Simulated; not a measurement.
# Which magnetic ion is it?

A crystal has the composition Cs2MF4, where M is a 4d element. A calculation (PBEsol+U, spin-orbit coupling in second variation) gives:

| Item | Value |
| --- | --- |
| S | 1/2 |
| g, averaged over the cell's ions | 2.1037, 2.2078, 2.2096 |
| moment in its sphere | 0.52 μB |

Q: Name the magnetic ion and its oxidation state.

The crystal is Cs2AgF4, space group Cmce. The spin sits on Ag, with 6 F at 2.11 to 2.44 Å round it. With the usual charges of the other elements M must be +2. High-spin ions of that charge with S = 1/2 are d9 and d1, Ag and Y; the sign of the g shift picks Ag²⁺ d⁹. Low-spin ions are left aside. The shift is positive: in a shell more than half full the orbital moment adds to the spin.

Cost of the run (SCF, magnetic anisotropy and fields at the nuclei, PBEsol+U, spin-polarised, Cs2AgF4, 14 atoms, k-mesh 3×3×3, cutoff 420 eV): 90 s of wall time on 4 threads of Arm Neoverse V2, shared host.

[Hosts, paths, dates, database ids (printed as entryN), source tags and the programs' standing remarks are cut or masked in the printed files.]
